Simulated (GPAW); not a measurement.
## Si on a C site in LiC: the Si K absorption edge

What would an atomic-resolution core-loss or X-ray measurement see at and around this defect? System: Si on a C site in LiC.

Calculated with GPAW 26.7.0; X-ray absorption from dipole matrix elements to empty bands, plane-wave PAW LDA.

Report form: the programs' logs are mostly left out.

## Step 1: Set-up

The cell holds 24 atoms: 1 Si, 11 C and 12 Li. Cell: a = 6.575 Å, b = 6.575 Å, c = 7.271 Å, α = 93.7°, β = 86.3°, γ = 67.1°. It derives from LiC. Si on a C site, neutral, in a 24-site supercell of LiC.

## Step 2: Relaxation

The cell was built by hand, so its atoms are relaxed first: near-edge features follow bond lengths closely.

relax.py

```python
import numpy as np
from ase import Atoms
from ase.parallel import parprint, paropen
from gpaw import GPAW, PW, FermiDirac, Mixer, MixerDif, setup_paths
from ase.optimize import BFGS

atoms = Atoms('SiC11Li12',
    cell=[[-5.478, 2.4156, 2.7172],
     [-5.478, -2.4156, -2.7172],
     [0, -4.8312, 5.4344]],
    scaled_positions=[[0.43655, 0.56345, 0.56345],
     [0.6032167, 0.7301167, 0.06345],
     [0.7698833, 0.8967833, 0.56345],
     [0.93655, 0.06345, 0.06345],
     [0.1032167, 0.2301167, 0.56345],
     [0.2698833, 0.3967833, 0.06345],
     [0.06345, 0.93655, 0.93655],
     [0.2301167, 0.1032167, 0.43655],
     [0.3967833, 0.2698833, 0.93655],
     [0.56345, 0.43655, 0.43655],
     [0.7301167, 0.6032167, 0.93655],
     [0.8967833, 0.7698833, 0.43655],
     [0.9653333, 0.7013333, 0.132],
     [0.132, 0.868, 0.632],
     [0.2986667, 0.0346667, 0.132],
     [0.4653333, 0.2013333, 0.632],
     [0.632, 0.368, 0.132],
     [0.7986667, 0.5346667, 0.632],
     [0.368, 0.632, 0.868],
     [0.5346667, 0.7986667, 0.368],
     [0.7013333, 0.9653333, 0.868],
     [0.868, 0.132, 0.368],
     [0.0346667, 0.2986667, 0.868],
     [0.2013333, 0.4653333, 0.368]],
    pbc=True)
atoms.calc = GPAW(legacy_gpaw=True, mode=PW(450), xc='LDA', setups={},
    kpts={'size': (3, 3, 2), 'gamma': True}, occupations=FermiDirac(0.08),
    charge=0, mixer=Mixer(0.1, 5, 50), maxiter=150,
    convergence={'density': 0.0001}, txt='relax.txt')
steps = []
opt = BFGS(atoms, logfile='-')
opt.attach(lambda: steps.append([atoms.get_potential_energy(), float(np.linalg.norm(atoms.get_forces(), axis=1).max())]))
done = opt.run(fmax=0.06, steps=35)
out = dict(done=bool(done), steps=steps, frac=atoms.get_scaled_positions().tolist())
import json
with paropen('out.json', 'w') as f:
    json.dump(out, f)
```

Started as:

```bash
$ OMP_NUM_THREADS=1 mpirun -n 4 gpaw python relax.py
```

Elapsed: 3.3 min, on 4 MPI ranks of Arm Neoverse V2, shared host; peak memory 0.33 GiB.

In 22 steps the energy fell by 9252 meV (energies extrapolated to zero smearing) and the largest force to 0.044 eV/Å. Atom 19 (Li; the text counts from 1, the script from 0) is among those that moved most, by 0.47 Å.

## Step 3: The field without a hole

A plain self-consistent run shows whether there is a gap, which decides the set-up of the core-hole run.

scf.py

```python
import numpy as np
from ase import Atoms
from ase.parallel import parprint, paropen
from gpaw import GPAW, PW, FermiDirac, Mixer, MixerDif, setup_paths
from gpaw.test import gen
setup_paths.insert(0, '.')
gen('Si', name='nch1s', xcname='LDA', corehole=(1, 0, 0), write_xml=True)
from gpaw.mpi import world
world.barrier()

atoms = Atoms('SiC11Li12',
    cell=[[-5.478, 2.4156, 2.7172],
     [-5.478, -2.4156, -2.7172],
     [0, -4.8312, 5.4344]],
    scaled_positions=[[0.4070796, 0.5929204, 0.5959611],
     [0.607107, 0.7318366, 0.0560892],
     [0.7783592, 0.8876278, 0.5604375],
     [0.9236615, 0.0763385, 0.0709356],
     [0.1123722, 0.2216408, 0.5604375],
     [0.2681634, 0.392893, 0.0560892],
     [0.0578114, 0.9421886, 0.9473165],
     [0.2404337, 0.0886822, 0.4315401],
     [0.3984425, 0.2655283, 0.925377],
     [0.5774557, 0.4225443, 0.4212201],
     [0.7344717, 0.6015575, 0.925377],
     [0.9113178, 0.7595663, 0.4315401],
     [0.9621137, 0.6997624, 0.1288808],
     [0.0699178, 0.9300822, 0.6533218],
     [0.3002376, 0.0378863, 0.1288808],
     [0.476651, 0.1765789, 0.6176972],
     [0.6323332, 0.3676668, 0.1342198],
     [0.8234211, 0.523349, 0.6176972],
     [0.3491831, 0.6508169, 0.9316707],
     [0.5550231, 0.7882208, 0.3515748],
     [0.6985403, 0.9610605, 0.866934],
     [0.8658695, 0.1341305, 0.3676454],
     [0.0389395, 0.3014597, 0.866934],
     [0.2117792, 0.4449769, 0.3515748]],
    pbc=True)
atoms.calc = calc = GPAW(legacy_gpaw=True, mode=PW(450), xc='LDA', setups={0: 'nch1s'},
    kpts={'size': (4, 4, 3), 'gamma': True}, occupations=FermiDirac(0.05),
    charge=0, mixer=Mixer(0.1, 5, 50), maxiter=150,
    convergence={'density': 0.0001}, txt='scf.txt')
energy = atoms.get_potential_energy() + calc.get_reference_energy()
ef = calc.get_fermi_level()
out = dict(energy=energy, fermi=ef, forces=atoms.get_forces().tolist())
parprint(f'all-electron energy {energy:.4f} eV, Fermi level {ef:.4f} eV')
ev = np.array([[calc.get_eigenvalues(k, s) for k in range(len(calc.get_ibz_k_points()))] for s in range(calc.get_number_of_spins())])
out['homo'], out['lumo'], out['counts'] = ev[ev < ef].max(), ev[ev > ef].min(), sorted(set((ev < ef).sum((0, 2)).tolist()))
out['filled'] = (ev[:, 0] < ef).sum(1).tolist()
import json
with paropen('out.json', 'w') as f:
    json.dump(out, f)
```

Started as:

```bash
$ OMP_NUM_THREADS=1 mpirun -n 4 gpaw python scf.py
```

Run time: 37 s. Hardware: 4 MPI ranks; peak memory 0.34 GiB; 2.5 min of CPU time.

The mesh shows a gap of 1.82 eV. The excited electron is kept all the same, which keeps the cell neutral.

## Step 4: Reference energy of the cell

The photon energy needs a difference of total energies, so the cell and mesh of the coming hole run are first run without a hole.

Changes to scf.py since step 3:

```diff
@@ -40,3 +40,3 @@
 atoms.calc = calc = GPAW(legacy_gpaw=True, mode=PW(450), xc='LDA', setups={0: 'nch1s'},
-    kpts={'size': (4, 4, 3), 'gamma': True}, occupations=FermiDirac(0.05),
+    kpts={'size': (3, 3, 2), 'gamma': True}, occupations=FermiDirac(0.02),
     charge=0, mixer=Mixer(0.1, 5, 50), maxiter=150,
```

Wall time 18 s (4 MPI ranks); peak memory 0.32 GiB; 71 s of CPU time.

Reference energy: -21598.459 eV with the cores included.

## Step 5: Spectrum with XCH, Si atom 1

The holes are 6.6 Å apart. In GPAW the data set carries the hole's charge, so charge=0 means a charged cell and charge=-1 a neutral one. The excited electron is kept in the cell, where it fills the lowest empty states and screens the hole. After the field has converged, empty bands are computed with the density fixed and the dipole matrix elements are summed.

The absorber has 1 C at 1.67 Å (terminal; the defect atom itself).

xas.py

```python
import numpy as np
from ase import Atoms
from ase.parallel import parprint, paropen
from gpaw import GPAW, PW, FermiDirac, Mixer, MixerDif, setup_paths
from gpaw.test import gen
setup_paths.insert(0, '.')
gen('Si', name='fch1s', xcname='LDA', corehole=(1, 0, 1), write_xml=True)
from gpaw.mpi import world
world.barrier()

atoms = Atoms('SiC11Li12',
    cell=[[-5.478, 2.4156, 2.7172],
     [-5.478, -2.4156, -2.7172],
     [0, -4.8312, 5.4344]],
    scaled_positions=[[0.4070796, 0.5929204, 0.5959611],
     [0.607107, 0.7318366, 0.0560892],
     [0.7783592, 0.8876278, 0.5604375],
     [0.9236615, 0.0763385, 0.0709356],
     [0.1123722, 0.2216408, 0.5604375],
     [0.2681634, 0.392893, 0.0560892],
     [0.0578114, 0.9421886, 0.9473165],
     [0.2404337, 0.0886822, 0.4315401],
     [0.3984425, 0.2655283, 0.925377],
     [0.5774557, 0.4225443, 0.4212201],
     [0.7344717, 0.6015575, 0.925377],
     [0.9113178, 0.7595663, 0.4315401],
     [0.9621137, 0.6997624, 0.1288808],
     [0.0699178, 0.9300822, 0.6533218],
     [0.3002376, 0.0378863, 0.1288808],
     [0.476651, 0.1765789, 0.6176972],
     [0.6323332, 0.3676668, 0.1342198],
     [0.8234211, 0.523349, 0.6176972],
     [0.3491831, 0.6508169, 0.9316707],
     [0.5550231, 0.7882208, 0.3515748],
     [0.6985403, 0.9610605, 0.866934],
     [0.8658695, 0.1341305, 0.3676454],
     [0.0389395, 0.3014597, 0.866934],
     [0.2117792, 0.4449769, 0.3515748]],
    pbc=True)
atoms.calc = calc = GPAW(legacy_gpaw=True, mode=PW(450), xc='LDA', setups={0: 'fch1s'},
    kpts={'size': (3, 3, 2), 'gamma': True}, occupations=FermiDirac(0.04),
    charge=-1, mixer=Mixer(0.1, 5, 50), maxiter=150,
    convergence={'density': 0.0001}, txt='scf.txt')
energy = atoms.get_potential_energy() + calc.get_reference_energy()
ef = calc.get_fermi_level()
out = dict(energy=energy, fermi=ef, forces=atoms.get_forces().tolist())
parprint(f'all-electron energy {energy:.4f} eV, Fermi level {ef:.4f} eV')
ev = np.array([[calc.get_eigenvalues(k, s) for k in range(len(calc.get_ibz_k_points()))] for s in range(calc.get_number_of_spins())])
out['homo'], out['lumo'], out['counts'] = ev[ev < ef].max(), ev[ev > ef].min(), sorted(set((ev < ef).sum((0, 2)).tolist()))
out['filled'] = (ev[:, 0] < ef).sum(1).tolist()

from ase.units import Ha
from gpaw.xas import dipole_matrix_elements
nb = int(calc.get_number_of_electrons() / 2) + 135
top, nb = nb, nb + 8 + nb // 12
nscf = calc.fixed_density(kpts={'size': (4, 4, 3), 'gamma': True}, nbands=nb,
    convergence={'bands': top, 'eigenstates': 1e-5}, maxiter=60, txt='nscf.txt')
cell = atoms.cell.array
ops = [cell.T @ U.T @ np.linalg.inv(cell.T) for U in nscf.wfs.kd.symmetry.op_scc]
filled = [30]  # bands filled in the ground state, by spin
E = np.arange(-6, 28, 0.1)
fwhm = np.interp(E, [4, 25], [0.9, 3.5])
Y, X, zero, highest = 0, 0, 1e9, 1e9
for spin in range(nscf.get_number_of_spins()):
    wfs = nscf.wfs
    A = dipole_matrix_elements(wfs.setups[0])
    eps = np.zeros((wfs.kd.nibzkpts, nb))
    d = np.zeros((3, A.shape[1], wfs.kd.nibzkpts, nb), complex)
    for kpt in wfs.kpt_u:
        if kpt.s == spin and 0 in kpt.P_ani:
            eps[kpt.k] = kpt.eps_n * Ha
            d[:, :, kpt.k] = (kpt.weight * wfs.nspins / 2) ** 0.5 * np.inner(A, kpt.P_ani[0])
    world.sum(eps)
    world.sum(d)
    T = np.einsum('amkn,bmkn->abkn', d, d.conj()).real
    T = sum(np.einsum('ai,ijkn,bj->abkn', R, T, R) for R in ops) / len(ops)
    empty = np.ones_like(eps, bool) & (np.arange(nb) >= filled[spin])
    zero, highest = min(zero, eps[empty].min()), min(highest, eps[:, top - 1].min())
    lines = [(eps, T, empty)] if spin == 0 else lines + [(eps, T, empty)]
for eps, T, empty in lines:
    f = np.einsum('aakn->akn', T).reshape(3, -1)
    x = eps.ravel() - zero
    w = np.interp(x, E, fwhm) / 2.35482
    g = np.exp(-0.5 * ((E[:, None] - x) / w) ** 2) / (w * (2 * np.pi) ** 0.5)
    Y = Y + (f * empty.ravel()) @ g.T
    X = X + (f * ~empty.ravel()) @ g.T
out.update(E=E.round(2).tolist(), xas=Y.tolist(), xes=X.tolist(), zero=zero, valid=highest - zero, nk=len(eps), nb=nb)
for i in range(0, len(E), 10):
    parprint(f'{E[i]:7.2f}', *(f'{v:10.3e}' for v in Y[:, i]))
import json
with paropen('out.json', 'w') as f:
    json.dump(out, f)
```

Started as:

```bash
$ OMP_NUM_THREADS=1 mpirun -n 4 gpaw python xas.py
```

Wall time 2.5 min (4 MPI ranks); peak memory 0.5 GiB.

The Si K spectrum, Si atom 1, excited-electron core hole (neutral cell) (energy from the bottom of the conduction band, which holds the excited electron; intensity scaled to a mean of 1 over the first 20 eV):

```
E (eV)  isotropic  ε ∥ x  ε ∥ y  ε ∥ z
  -2.0       0.00   0.00   0.00   0.00
  -1.4       0.00   0.00   0.00   0.00
  -0.8       0.06   0.08   0.00   0.10
  -0.2       1.40   1.88   0.01   2.32
   0.4       3.59   5.21   0.02   5.55
   1.0       1.19   1.84   0.06   1.68
   1.6       0.66   0.65   0.11   1.22
   2.2       0.79   0.90   0.12   1.34
   2.8       0.68   1.03   0.16   0.84
   3.4       0.72   1.13   0.20   0.84
   4.0       0.61   0.62   0.49   0.71
   4.6       0.49   0.54   0.52   0.41
   5.2       0.36   0.67   0.27   0.14
   5.8       0.35   0.62   0.28   0.15
   6.4       0.43   0.66   0.43   0.22
   7.0       0.51   0.61   0.61   0.31
   7.6       0.58   0.54   0.74   0.48
   8.2       0.70   0.62   0.78   0.71
   8.8       0.87   0.90   0.83   0.88
   9.4       1.15   1.44   0.98   1.03
  10.0       1.40   1.85   1.13   1.22
  10.6       1.40   1.74   1.14   1.33
  11.2       1.30   1.43   1.15   1.32
  11.8       1.39   1.31   1.44   1.43
  12.4       1.65   1.37   1.93   1.66
  13.0       1.83   1.41   2.25   1.82
  13.6       1.76   1.32   2.16   1.78
  14.2       1.46   1.06   1.77   1.56
  14.8       1.13   0.75   1.38   1.27
  15.4       0.92   0.54   1.19   1.02
  16.0       0.82   0.46   1.16   0.85
  16.6       0.77   0.43   1.14   0.74
  17.2       0.72   0.44   1.07   0.65
  17.8       0.68   0.47   0.98   0.58
  18.4       0.66   0.53   0.91   0.55
  19.0       0.68   0.58   0.93   0.54
  19.6       0.73   0.63   1.02   0.55
  20.2       0.77   0.64   1.11   0.56
  20.8       0.79   0.64   1.16   0.58
  21.4       0.77   0.62   1.13   0.58
  22.0       0.74   0.59   1.05   0.57
  22.6       0.69   0.57   0.95   0.55
  23.2       0.66   0.56   0.88   0.54
  23.8       0.64   0.57   0.84   0.52
  24.4       0.65   0.61   0.84   0.51
  25.0       0.67   0.67   0.85   0.50
  25.6       0.71   0.75   0.86   0.50
```

Main maxima below 24 eV (height): 0.4 eV (3.59), 2.0 eV (0.82), 3.2 eV (0.74), 10.3 eV (1.43), 13.1 eV (1.83) and 20.8 eV (0.79). A K edge sees empty p states on the absorber.

The total-energy difference is 1842.86 eV. One term is added: -14.86 eV, since the hole is spin-paired here and a spin-polarised one costs that much less in the free atom (computed apart). The photon energy is then 1828.00 eV. The tabulated edge of the element is 1839 eV. The functional leaves an error in such absolute values: in the free atom LDA prices this hole 7.8 eV below PBE (computed apart), and PBE is itself good to a few eV.

## Step 6: Reference energy of the cell

The absorbing element, whose data set is made anew, changes for the next run, so it gets a reference energy of its own.

Changes to scf.py since step 4:

```diff
@@ -6,3 +6,3 @@
 setup_paths.insert(0, '.')
-gen('Si', name='nch1s', xcname='LDA', corehole=(1, 0, 0), write_xml=True)
+gen('C', name='nch1s', xcname='LDA', corehole=(1, 0, 0), write_xml=True)
 from gpaw.mpi import world
@@ -39,3 +39,3 @@
     pbc=True)
-atoms.calc = calc = GPAW(legacy_gpaw=True, mode=PW(450), xc='LDA', setups={0: 'nch1s'},
+atoms.calc = calc = GPAW(legacy_gpaw=True, mode=PW(450), xc='LDA', setups={9: 'nch1s'},
     kpts={'size': (3, 3, 2), 'gamma': True}, occupations=FermiDirac(0.02),
```

Started as:

```bash
$ OMP_NUM_THREADS=1 mpirun -n 4 gpaw python scf.py
```

The job ended after 18 s (4 MPI ranks; peak memory 0.33 GiB).

Reference energy: -21598.459 eV with the cores included.

## Step 7: Spectrum with XCH, C atom 10

The holes are 6.6 Å apart. The excited electron is kept in the cell, where it fills the lowest empty states and screens the hole. After the field has converged, empty bands are computed with the density fixed and the dipole matrix elements are summed.

The absorber has 1 Si at 1.67 Å (terminal; 1.7 Å from the defect atom).

Changes to xas.py since step 5:

```diff
@@ -6,3 +6,3 @@
 setup_paths.insert(0, '.')
-gen('Si', name='fch1s', xcname='LDA', corehole=(1, 0, 1), write_xml=True)
+gen('C', name='fch1s', xcname='LDA', corehole=(1, 0, 1), write_xml=True)
 from gpaw.mpi import world
@@ -39,3 +39,3 @@
     pbc=True)
-atoms.calc = calc = GPAW(legacy_gpaw=True, mode=PW(450), xc='LDA', setups={0: 'fch1s'},
+atoms.calc = calc = GPAW(legacy_gpaw=True, mode=PW(450), xc='LDA', setups={9: 'fch1s'},
     kpts={'size': (3, 3, 2), 'gamma': True}, occupations=FermiDirac(0.04),
@@ -65,3 +65,3 @@
     wfs = nscf.wfs
-    A = dipole_matrix_elements(wfs.setups[0])
+    A = dipole_matrix_elements(wfs.setups[9])
     eps = np.zeros((wfs.kd.nibzkpts, nb))
@@ -69,5 +69,5 @@
     for kpt in wfs.kpt_u:
-        if kpt.s == spin and 0 in kpt.P_ani:
+        if kpt.s == spin and 9 in kpt.P_ani:
             eps[kpt.k] = kpt.eps_n * Ha
-            d[:, :, kpt.k] = (kpt.weight * wfs.nspins / 2) ** 0.5 * np.inner(A, kpt.P_ani[0])
+            d[:, :, kpt.k] = (kpt.weight * wfs.nspins / 2) ** 0.5 * np.inner(A, kpt.P_ani[9])
     world.sum(eps)
```

Started as:

```bash
$ OMP_NUM_THREADS=1 mpirun -n 4 gpaw python xas.py
```

It took 2.5 min on 4 MPI ranks; peak memory 0.52 GiB; 10 min of CPU time.

The C K spectrum, C atom 10, excited-electron core hole (neutral cell) (energy from the bottom of the conduction band, which holds the excited electron; intensity scaled to a mean of 1 over the first 20 eV):

```
E (eV)  isotropic  ε ∥ x  ε ∥ y  ε ∥ z
  -2.0       0.00   0.00   0.00   0.00
  -1.5       0.00   0.00   0.00   0.00
  -1.0       0.01   0.01   0.00   0.02
  -0.5       0.28   0.30   0.00   0.52
   0.0       1.85   2.26   0.02   3.28
   0.5       2.99   4.28   0.05   4.65
   1.0       1.44   2.23   0.07   2.02
   1.5       0.78   0.94   0.11   1.31
   2.0       0.84   1.18   0.12   1.23
   2.5       0.77   1.35   0.16   0.80
   3.0       0.94   1.56   0.50   0.76
   3.5       1.14   1.22   1.55   0.64
   4.0       1.13   0.79   2.02   0.57
   4.5       0.78   0.71   1.11   0.51
   5.0       0.74   0.94   0.83   0.46
   5.5       0.89   1.20   0.90   0.57
   6.0       1.04   1.42   0.98   0.72
   6.5       1.11   1.53   1.03   0.78
   7.0       1.08   1.38   0.92   0.93
   7.5       1.19   1.37   0.80   1.40
   8.0       1.52   1.70   0.78   2.10
   8.5       1.82   2.03   0.84   2.60
   9.0       1.84   2.08   0.97   2.47
   9.5       1.58   1.77   1.13   1.84
  10.0       1.22   1.30   1.10   1.27
  10.5       0.92   0.92   0.90   0.94
  11.0       0.73   0.72   0.70   0.78
  11.5       0.70   0.68   0.65   0.75
  12.0       0.75   0.69   0.77   0.81
  12.5       0.84   0.69   0.95   0.87
  13.0       0.89   0.68   1.10   0.89
  13.5       0.90   0.64   1.18   0.86
  14.0       0.85   0.58   1.17   0.79
  14.5       0.76   0.50   1.10   0.68
  15.0       0.66   0.42   0.99   0.58
  15.5       0.58   0.37   0.86   0.52
  16.0       0.54   0.36   0.75   0.50
  16.5       0.52   0.39   0.66   0.51
  17.0       0.55   0.47   0.62   0.56
  17.5       0.59   0.55   0.60   0.62
  18.0       0.65   0.64   0.62   0.68
  18.5       0.70   0.70   0.68   0.74
  19.0       0.76   0.72   0.77   0.78
  19.5       0.80   0.71   0.89   0.80
  20.0       0.83   0.67   1.02   0.80
  20.5       0.85   0.64   1.13   0.78
  21.0       0.85   0.60   1.20   0.75
  21.5       0.84   0.59   1.20   0.72
  22.0       0.81   0.60   1.14   0.69
  22.5       0.78   0.63   1.04   0.67
  23.0       0.75   0.68   0.91   0.65
  23.5       0.72   0.73   0.80   0.64
  24.0       0.70   0.78   0.71   0.61
  24.5       0.69   0.81   0.67   0.59
  25.0       0.68   0.81   0.67   0.56
  25.5       0.67   0.78   0.69   0.54
  26.0       0.66   0.74   0.73   0.52
```

Main maxima below 24 eV (height): 0.4 eV (3.03), 3.8 eV (1.18), 8.8 eV (1.87), 13.3 eV (0.90) and 20.8 eV (0.85). 

The total-energy difference is 285.38 eV. One term is added: -6.67 eV, since the hole is spin-paired here and a spin-polarised one costs that much less in the free atom (computed apart). The photon energy is then 278.71 eV. The functional leaves an error in such absolute values: in the free atom LDA prices this hole 2.9 eV below PBE (computed apart), and PBE is itself good to a few eV.

(Continued in part 2 of 2.)

[Logs are printed without paths, hosts, clocks, repeated set-up lines and the standing remarks that a program may print on its own settings, such as how far it seeks lower states.]

[Hosts, paths, dates, database ids (printed as entryN), source tags and the programs' standing remarks are cut or masked in the printed files.]

[Lists of maxima count a maximum above −3 eV only where it reaches 4 % of the highest in the window and stands out from its surroundings by 2 % of it (1.5 % where it reaches 55 %); shoulders and weaker maxima are passed over, and of the rest the first, up to two pre-edge ones and the few strongest are named.]
